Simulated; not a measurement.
# Monolayer MgWBr4O: surface electronic structure, part 5 of 5

Wanted: the bands by layer, the work function or ionisation potential, and valence spectra of monolayer MgWBr4O.

DFT, PBE, plane-wave PAW, default files, scalar-relativistic (the session's first sound run).

So far, work function, upper face (eV): step 3 (relaxation, PBE) 4.68; step 4 (bands by layer, PBE) 4.68; step 5 (with spin–orbit coupling, PBE spin-orbit) 4.67; step 6 (with RPBE) 4.60.

## (7) Constant-energy maps

This step: DFT, PBE, plane-wave PAW, default files, scalar-relativistic.

Analysers record intensity over the zone at fixed energy, so the same weights are taken on a square grid of wave vectors.

Contents of input.yaml:

```yaml
crystal:
  lattice:
    - [7.1520062933, 0.0634774299, 0.0]
    - [6.1134385922, 3.7122893184, 0.0]
    - [0.0, 0.0, 19.4730590854]
  atoms:
    - { symbol: Br, position: [0.5909051883, 0.5909051883, 0.6119622804] }
    - { symbol: Br, position: [0.3247423355, 0.3247423355, 0.5766399347] }
    - { symbol: Mg, position: [0.1539440635, 0.1539440635, 0.5249681589] }
    - { symbol: O, position: [0.9898480234, 0.9898480234, 0.5082094916] }
    - { symbol: W, position: [0.4730838736, 0.4730838736, 0.4984364019] }
    - { symbol: Br, position: [0.640679111, 0.640679111, 0.4286176493] }
    - { symbol: Br, position: [0.3761664477, 0.3761664477, 0.3940172192] }
kpoints:
  mp_grid: { grid: [8, 8, 1] }
scf:
  occupations: { method: fermi_dirac, width: 0.02 }
  n_extra_bands: 12
hamiltonian:
  xc: pbe
  pseudopotentials: { kind: paw }
output:
  forces: true
  write_potential: true
  volumetric_format: []
  eigenstates:
    kpoints:
      - [-0.1701991, 0.4064744, 0.0]
      - [-0.0252111, -0.4695918, 0.0]
      - [0.119777, -0.3456579, 0.0]
      - [0.264765, -0.2217241, 0.0]
      - [0.4097531, -0.0977903, 0.0]
      - [-0.4452589, 0.0261436, 0.0]
      # [... 137 more points ...]
      - [-0.1449881, -0.1239338, 0.0]
      - [0.0, 0.0, 0.0]
    e_range: [-3.0, 1.5]
    unfold:
      supercell_matrix: [[1, 0, 0], [0, 1, 0], [0, 0, 1]]
      layers:
        axis: 3
        edges: [0.188605, 0.421822, 0.46679, 0.53919, 0.575763, 0.817374]
efield:
  axis: 3
  dipole_correction: true
```

Started as:

```
dft run input.yaml --threads 2 --pin off --max-ram 4096MiB --backend cpu --events-out ev --progress --plain --runs-dir out
```

Numbers of over 12 decimals in the logs are rounded to 6 here.

Log:

```text
[...]
Crystal: 7 atoms, lattice volume = 509.459 Å³
Basis set: ecut = 420 eV, 9933 PW (Γ), exchange–correlation on 96×96×270 points (8 copies of the dense FFT grid, shifted against one another)
Bands: 41, of which v1, the nominal top of the filled ones, is band 29 counted from 1 (28 counted from 0)
Symmetry: 2 space group operations
[...]
k-points: 21 of 64 (time reversal used)
[...]
SCF iter   1: F=—  HF=-24013.827622 eV  |F-HF|=—  |Δ(HF+E_count)|=         —  Δρ=4.19e-3  dr2=1.19e-1  ethr=1.77e-3  p=-0.020 e·Å  D=-7.18e-3 V/Å  ΔV_dip=0.14 eV  dr2_dipole=9.15e-3  V_vac-E_F(+/−)=4.80/4.66 eV  ⟨swp⟩=9.8  Hψ=5002  notcnv=0  defer=15
[...]
SCF iter  13: F=-24013.806508 eV  HF=-24013.806508 eV  |F-HF|=9.26e-9  |Δ(HF+E_count)|=   3.87e-8  Δρ=1.99e-6  dr2=4.21e-8  ethr=1.72e-10  p=0.024 e·Å  D=8.51e-3 V/Å  ΔV_dip=-0.17 eV  dr2_dipole=1.65e-9  V_vac-E_F(+/−)=4.68/4.84 eV  ⟨swp⟩=24.0  Hψ=7713  notcnv=0
SCF 1 converged in 13 iterations: F = -24013.806508 eV  dr2 = 4.21e-8
[...]
SCF converged after 13 iterations
Free energy (F): -24013.806508 eV
[...]
Internal energy: -24013.795204 eV  (E = F + TS)
E sigma→0 (E₀):  -24013.800856 eV
Entropy (-TS):   -0.011304 eV (-1.615 meV/atom)
Fermi energy:    -1.062337 eV
Dipole field:    D = 0.008477 V/Å  (p = 0.023866 e·Å, saw-weighted, corrected)
Work function:   Φ+ = 4.6776 eV   Φ− = 4.8426 eV
[...]
--- Forces (eV/Å), atoms counted from 1 ---
  atom   1  Br     0.00247937     0.00070571     0.07382693
  atom   2  Br     0.01265116     0.00360092     0.06832887
  atom   3  Mg    -0.01285082    -0.00365775     0.00907258
  atom   4  O      0.01645937     0.00468486     0.02438733
  atom   5  W     -0.01994699    -0.00567755    -0.03564170
  atom   6  Br    -0.00797452    -0.00226980    -0.06060518
  atom   7  Br     0.00916517     0.00260870    -0.07934552
  max |Σ_I F_I| component: 2.33e-5 eV/Å
--- Band table (eV; the first three rows and the last of 21) ---
  k-point 0: bands = [... 25 lower, -3.6507, -3.6407, -3.5426, -1.3186, -1.2858, -0.4469, 1.1563, 1.5354, ... 8 higher]
  k-point 1: bands = [... 25 lower, -3.8664, -3.7075, -3.5784, -1.2980, -1.0364, -0.6741, 1.2221, 1.7125, ... 8 higher]
  k-point 2: bands = [... 25 lower, -4.0818, -3.8356, -3.6576, -1.2037, -0.5618, -0.2588, 1.2380, 2.0023, ... 8 higher]
  k-point 20: bands = [... 25 lower, -3.9294, -3.7418, -3.4191, -1.3360, -1.0262, -0.4197, 0.8518, 1.7503, ... 8 higher]
```

Run time: 3.9 min. Hardware: 2 threads of Arm Neoverse V2, shared host; peak memory 2 GiB.

Numbers from this step:

```yaml
free_energy: -24013.8065 eV
energy_at_zero_smearing: -24013.8009 eV
smearing_term_ts: 0.01130 eV
fermi_energy: -1.062 eV
work_function_upper_face: 4.677 eV
work_function_lower_face: 4.843 eV
```

A(k, E = -0.30 eV), top over kx and ky. Zero: Fermi level; centre [0, 0, 0]; axes [1, 0, 0], [0, 1, 0].

Ten even steps from '0' (0.013 eV⁻¹) to '9' (0.504 eV⁻¹):
```
00000000000000000
00000000000000000
00000000000000000
00000000000000000
00000000000000111
00000000000002456
00000001211247898
00000024567997664
12212478987421221
46679976542000000
89874211210000000
65420000000000000
11100000000000000
00000000000000000
00000000000000000
00000000000000000
00000000000000000
```
Columns: kx (Å⁻¹) from -1.02 to 1.02; rows upwards: ky (Å⁻¹) from -1.02 to 1.02.

A(k, E = -0.80 eV), top over kx and ky. Zero: Fermi level; centre [0, 0, 0]; axes [1, 0, 0], [0, 1, 0].

Ten even steps from '0' (0.30 × 1e-2 eV⁻¹) to '9' (1.30 × 1e-2 eV⁻¹):
```
32211000010000000
11220000000002200
00000000000002211
00000012001112333
00000022113333445
20011123334455687
21133334456677898
33344556878888786
44566788988766544
68788887865544333
89877665443333112
78655443332111002
54433331122000000
33321110021000000
11220000000000000
00220000000002211
00000001000011223
```
Columns: kx (Å⁻¹) from -1.02 to 1.02; rows upwards: ky (Å⁻¹) from -1.02 to 1.02.

Levels are drawn here with a half width of 0.05 eV, so heights of A(k,E) don't compare between steps with other widths.

In the map at -0.30 eV the intensity peaks 0.40 Å⁻¹ from the map's centre (the map runs past the first zone), and 15 % of the points pass 30 % of that peak; the grid step of 0.13 Å⁻¹ is coarse against sharp contours.

## (8) Spin texture

This step: DFT, PBE, plane-wave PAW, default files, with spin-orbit coupling.

With spinors each state has a spin direction, which spin-resolved photoemission measures; a small grid round the zone centre shows its winding.

input.yaml, the sections that differ from step 7:

```yaml
kpoints:
  mp_grid: { grid: [8, 8, 1] }
  band_path:
    path:
      - [-0.172257, -0.234572, 0.0]
      - [-0.1295716, -0.1980851, 0.0]
      - [-0.0868862, -0.1615982, 0.0]
      - [-0.0442008, -0.1251113, 0.0]
      - [-0.0015154, -0.0886244, 0.0]
      - [0.04117, -0.0521375, 0.0]
      # [... 73 more points ...]
      - [0.1295716, 0.1980851, 0.0]
      - [0.172257, 0.234572, 0.0]
    npoints: 1
scf:
  occupations: { method: fermi_dirac, width: 0.02 }
  n_extra_bands: 24
hamiltonian:
  xc: pbe
  pseudopotentials: { kind: paw_fr }
output:
  forces: true
  write_potential: true
  volumetric_format: []
  fatbands: true
magnetization:
  noncollinear: true
  spin_orbit: true
# crystal, efield: as in step 7
```

Log:

```text
scf.n_extra_bands = 24 over 58 filled bands (N_el = 58.0): the run solves 82 bands
Engine: dft, aarch64-unknown-linux-gnu
Pseudopotentials: kind: paw_fr
Pseudopotential: Br, paw_fr, valence charge 7, recommended cutoff 420 eV (normal), Br.paw#standard-fr
Pseudopotential: Mg, paw_fr, valence charge 10, recommended cutoff 420 eV (normal), Mg.paw#standard-fr
Pseudopotential: O, paw_fr, valence charge 6, recommended cutoff 420 eV (normal), O.paw#standard-fr
Pseudopotential: W, paw_fr, valence charge 14, recommended cutoff 420 eV (normal), W.paw#standard-fr
Functional definition: PBE
  parameter kappa = 0.804
  parameter beta = 0.066725
  exchange = pbe_x(kappa = kappa, mu = beta*pi^2/3)
  correlation = pbe_c(beta = beta)
non-collinear run that drives no moment, with spin-orbit: no starting moment large enough to seed its density (crystal.atoms[].spin), no starting occupations that ask for one, no magnetisation constraint and no magnetic field, so the semilocal B_xc is pinned to zero
Crystal: 7 atoms, lattice volume = 509.459 Å³
Basis set: ecut = 420 eV, 9933 PW (Γ), exchange–correlation on 96×96×270 points (8 copies of the dense FFT grid, shifted against one another)
Bands: 82, of which v1, the nominal top of the filled ones, is band 58 counted from 1 (57 counted from 0)
Symmetry: 2 space group operations + 2 with time reversal
Space group: Cm (ITA 8), of the structure as read, at distance tolerance 8.0e-5 Å
k-points: 21 of 64 (time reversal used)
Projection manifold: j_resolved (fully-relativistic pseudo-atomic orbitals)
Non-local potential: Br, projectors of the file, l = 0: 2, l = 1: 4, l = 2: 4
Non-local potential: Mg, projectors of the file, l = 0: 3, l = 1: 4, l = 2: 2
Non-local potential: O, projectors of the file, l = 0: 2, l = 1: 4, l = 2: 2
Non-local potential: W, projectors of the file, l = 0: 3, l = 1: 4, l = 2: 4, l = 3: 2
PAW form: soft (Blöchl's): semilocal exchange-correlation on the pseudo side does not see the compensation charge
PAW one-centre angular grid: Br, 110 points (default); XC on 64 Gauss nodes
PAW one-centre angular grid: Mg, 110 points (default); XC on 96 Gauss nodes
PAW one-centre angular grid: O, 110 points (default); XC on 64 Gauss nodes
PAW one-centre angular grid: W, 590 points (default); XC on 64 Gauss nodes
Initial density: superposition of atomic densities (neutral atoms: chi_scale 0, normalization atom)
Initial wavefunctions: pseudopotential atomic-orbital guess
Functional: x = pbe(κ = 0.804, μ = 0.219515), c = pbe(β = 0.066725)
SCF iter   1: F=—  HF=-24041.880023 eV  |F-HF|=—  |Δ(HF+E_count)|=         —  Δρ=3.74e-2  dr2=7.51e0  dr2_m=0.00e0 (ungated)  ethr=3.10e-3  |M|=0.00e0 ∫|m|=0.00e0 μB  |m|>n=0.0e0 m-floor=0.0e0 τ_xc=0.0e0  β_m=1.00  p=0.000 e·Å  D=2.08e-8 V/Å  ΔV_dip=-0.00 eV  dr2_dipole=5.23e-4  V_vac-E_F(+/−)=5.05/5.05 eV  ⟨swp⟩=10.9  Hψ=10573  notcnv=0  defer=202
[...]
SCF iter   6: F=—  HF=-24039.982159 eV  |F-HF|=—  |Δ(HF+E_count)|=   7.17e-3  Δρ=1.64e-3  dr2=1.70e-2  dr2_m=0.00e0 (ungated)  ethr=1.03e-4  |M|=0.00e0 ∫|m|=0.00e0 μB  |m|>n=0.0e0 m-floor=0.0e0 τ_xc=0.0e0  β_m=0.87  p=0.016 e·Å  D=5.54e-3 V/Å  ΔV_dip=-0.11 eV  dr2_dipole=6.88e-4  V_vac-E_F(+/−)=4.64/4.74 eV  ⟨swp⟩=2.0  Hψ=1548  notcnv=0  defer=338
SCF iter   7: F=—  HF=-24039.979797 eV  |F-HF|=—  |Δ(HF+E_count)|=   2.36e-3  Δρ=6.03e-4  dr2=4.62e-3  dr2_m=0.00e0 (ungated)  ethr=2.92e-5  |M|=0.00e0 ∫|m|=0.00e0 μB  |m|>n=0.0e0 m-floor=0.0e0 τ_xc=0.0e0  β_m=0.88  p=0.020 e·Å  D=6.98e-3 V/Å  ΔV_dip=-0.14 eV  dr2_dipole=2.17e-4  V_vac-E_F(+/−)=4.66/4.79 eV  ⟨swp⟩=2.4  Hψ=2096  notcnv=0  defer=338
SCF iter   8: F=—  HF=-24039.979435 eV  |F-HF|=—  |Δ(HF+E_count)|=   3.62e-4  Δρ=2.76e-4  dr2=8.97e-4  dr2_m=0.00e0 (ungated)  ethr=7.96e-6  |M|=0.00e0 ∫|m|=0.00e0 μB  |m|>n=0.0e0 m-floor=0.0e0 τ_xc=0.0e0  β_m=0.94  p=0.025 e·Å  D=8.78e-3 V/Å  ΔV_dip=-0.17 eV  dr2_dipole=4.29e-6  V_vac-E_F(+/−)=4.66/4.83 eV  ⟨swp⟩=2.1  Hψ=1962  notcnv=0  defer=338
SCF iter   9: F=—  HF=-24039.979356 eV  |F-HF|=—  |Δ(HF+E_count)|=   7.84e-5  Δρ=1.52e-4  dr2=2.56e-4  dr2_m=0.00e0 (ungated)  ethr=1.55e-6  |M|=0.00e0 ∫|m|=0.00e0 μB  |m|>n=0.0e0 m-floor=0.0e0 τ_xc=0.0e0  β_m=0.86  p=0.026 e·Å  D=9.22e-3 V/Å  ΔV_dip=-0.18 eV  dr2_dipole=1.37e-7  V_vac-E_F(+/−)=4.67/4.85 eV  ⟨swp⟩=2.0  Hψ=2033  notcnv=0  defer=338
SCF iter  10: F=—  HF=-24039.979311 eV  |F-HF|=—  |Δ(HF+E_count)|=   4.54e-5  Δρ=7.97e-5  dr2=8.31e-5  dr2_m=0.00e0 (ungated)  ethr=4.41e-7  |M|=0.00e0 ∫|m|=0.00e0 μB  |m|>n=0.0e0 m-floor=0.0e0 τ_xc=0.0e0  β_m=0.85  p=0.027 e·Å  D=9.59e-3 V/Å  ΔV_dip=-0.19 eV  dr2_dipole=5.69e-6  V_vac-E_F(+/−)=4.66/4.85 eV  ⟨swp⟩=2.0  Hψ=2191  notcnv=0  defer=338
SCF iter  11: F=—  HF=-24039.979247 eV  |F-HF|=—  |Δ(HF+E_count)|=   6.41e-5  Δρ=3.62e-5  dr2=1.92e-5  dr2_m=0.00e0 (ungated)  ethr=1.43e-7  |M|=0.00e0 ∫|m|=0.00e0 μB  |m|>n=0.0e0 m-floor=0.0e0 τ_xc=0.0e0  β_m=0.90  p=0.027 e·Å  D=9.46e-3 V/Å  ΔV_dip=-0.18 eV  dr2_dipole=3.70e-6  V_vac-E_F(+/−)=4.67/4.85 eV  ⟨swp⟩=2.0  Hψ=2153  notcnv=0  defer=338
SCF iter  12: F=—  HF=-24039.979246 eV  |F-HF|=—  |Δ(HF+E_count)|=   3.67e-7  Δρ=2.30e-5  dr2=5.96e-6  dr2_m=0.00e0 (ungated)  ethr=3.31e-8  |M|=0.00e0 ∫|m|=0.00e0 μB  |m|>n=0.0e0 m-floor=0.0e0 τ_xc=0.0e0  β_m=0.87  p=0.026 e·Å  D=9.34e-3 V/Å  ΔV_dip=-0.18 eV  dr2_dipole=1.21e-6  V_vac-E_F(+/−)=4.67/4.85 eV  ⟨swp⟩=2.3  Hψ=2132  notcnv=0  defer=338
SCF iter  13: F=—  HF=-24039.979246 eV  |F-HF|=—  |Δ(HF+E_count)|=   2.61e-8  Δρ=1.17e-5  dr2=1.40e-6  dr2_m=0.00e0 (ungated)  ethr=1.03e-8  |M|=0.00e0 ∫|m|=0.00e0 μB  |m|>n=0.0e0 m-floor=0.0e0 τ_xc=0.0e0  β_m=0.88  p=0.026 e·Å  D=9.23e-3 V/Å  ΔV_dip=-0.18 eV  dr2_dipole=1.80e-7  V_vac-E_F(+/−)=4.67/4.85 eV  ⟨swp⟩=2.0  Hψ=2061  notcnv=0  defer=338
SCF iter  14: F=-24039.979247 eV  HF=-24039.979247 eV  |F-HF|=9.02e-8  |Δ(HF+E_count)|=   3.46e-7  Δρ=3.24e-6  dr2=6.67e-8  dr2_m=0.00e0 (ungated)  ethr=1.72e-10  |M|=0.00e0 ∫|m|=0.00e0 μB  |m|>n=0.0e0 m-floor=0.0e0 τ_xc=0.0e0  p=0.026 e·Å  D=9.18e-3 V/Å  ΔV_dip=-0.18 eV  dr2_dipole=4.18e-9  V_vac-E_F(+/−)=4.67/4.85 eV  ⟨swp⟩=25.8  Hψ=18272  notcnv=0
SCF 1 converged in 14 iterations: F = -24039.979247 eV  dr2 = 6.67e-8
[...]
NSCF: frozen V_eff on 81 k-points
```

The job ended after 15 min (2 threads; peak memory 3.5 GiB).

The run was cut off at the time limit after its SCF cycle had converged; no result of it is taken.

## (9) What came out

```yaml
work_function: 4.68 eV (other face 4.84 eV)
```

What this shows: The Fermi level of monolayer MgWBr4O lies 4.68 eV (other face 4.84 eV) below the vacuum. At 21.2 eV the valence spectrum has its highest listed peaks within 10.8 eV at 0.1 eV (W 5d), 3.3 eV (Br 4p) and 4.8 eV (Br 4p). At 1486.7 eV the valence spectrum has its highest listed peaks within 13 eV at 0.1 eV (W 5d), 3.4 eV (Br 4p) and 4.8 eV (Br 4p). The shell named is the one with most of the intensity, cross sections included, not always the one with most states there. In the main run, from 1486.7 eV towards hard X-rays the Br 4s share grows by 25 points, as its cross section falls more slowly with photon energy than those of the shells it gains on. With spin-orbit coupling on, the work function stays within 0.02 eV. With RPBE, the work function moves from 4.68 to 4.60 eV. The run has no spin polarisation and ends without a clear gap; magnetic or distorted states weren't searched for. The structure comes from a computed Materials Project entry, not from a measurement. Small or evenly spaced maxima in the DOS and spectra can be ripples of the k-mesh.

[Logs are printed without paths, hosts, clocks, repeated set-up lines and the standing remarks that a program may print on its own settings, such as how far it seeks lower states.]

[Hosts, paths, dates, database ids (printed as entryN), source tags and the programs' standing remarks are cut or masked in the printed files.]

[Maps of the electrostatic potential energy from the program leave out the sawtooth potential of an applied field or a dipole correction, so their vacuum need not be flat; work functions include it.]
